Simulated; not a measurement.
Entries from a set of simulations; values are calculated unless marked as measured.

```xyz
3
Lattice="3.780 0.000 0.000 -1.890 3.274 0.000 0.000 0.000 6.770" Properties=species:S:1:pos:R:3 pbc="T T T" subject="Tc of TiTe2 (P-3m1) from its phonons" method="DFT PBE, scalar-relativistic, plane waves, PAW" program="unnamed code" settings_of_one_run="cutoff 420 eV, 9×9×4 k-mesh, Methfessel-Paxton occupations, smearing width 0.2 eV, 12×12×8 scattering mesh, 3×3×2 q-mesh" cost="8 runs, 17 min in all on 4 threads of Arm Neoverse V1, shared host (the runs of this entry)" notes="The program’s warnings: phonon interpolation lacks quadrupole term. The crystal may be a metal at this level alone. The resistivity is not converged: the component that moves most changes by 53 % between the two finest meshes at 300 K. By the run’s own test λ is not converged in the fine mesh: it moves by 12 % between the two finest. The run’s transport test calls it not converged in the mesh; ρ(300 K) moves by 53 % in the component that moves most. μ* is a typed number, phonons are harmonic, and spin fluctuations are left out; at μ* = 0.13 McMillan’s formula turns 1 % in λ into about 10 % in Tc." meshes="q 3×3×2, k 9×9×4, scattering 12×12×8" coupling_constant_lambda="0.352" log_mean_phonon_energy_omega_log="12.9 meV" allen_dynes_tc_at_mu_star_0p1="0.282 K" allen_dynes_tc_at_mu_star_0p13="0.0889 K" anisotropic_eliashberg_tc_at_mu_star_0p1="0.479 K" anisotropic_eliashberg_tc_at_mu_star_0p13="0.215 K"
Ti    0.000    0.000    0.000
Te    1.890    1.091    1.721
Te    0.000    2.182    5.049
```

[Logs are printed without paths, hosts, clocks, repeated set-up lines and the standing remarks that a program may print on its own settings, such as how far it seeks lower states.]

[Hosts, paths, dates, database ids (printed as entryN), source tags and the programs' standing remarks are cut or masked in the printed files.]
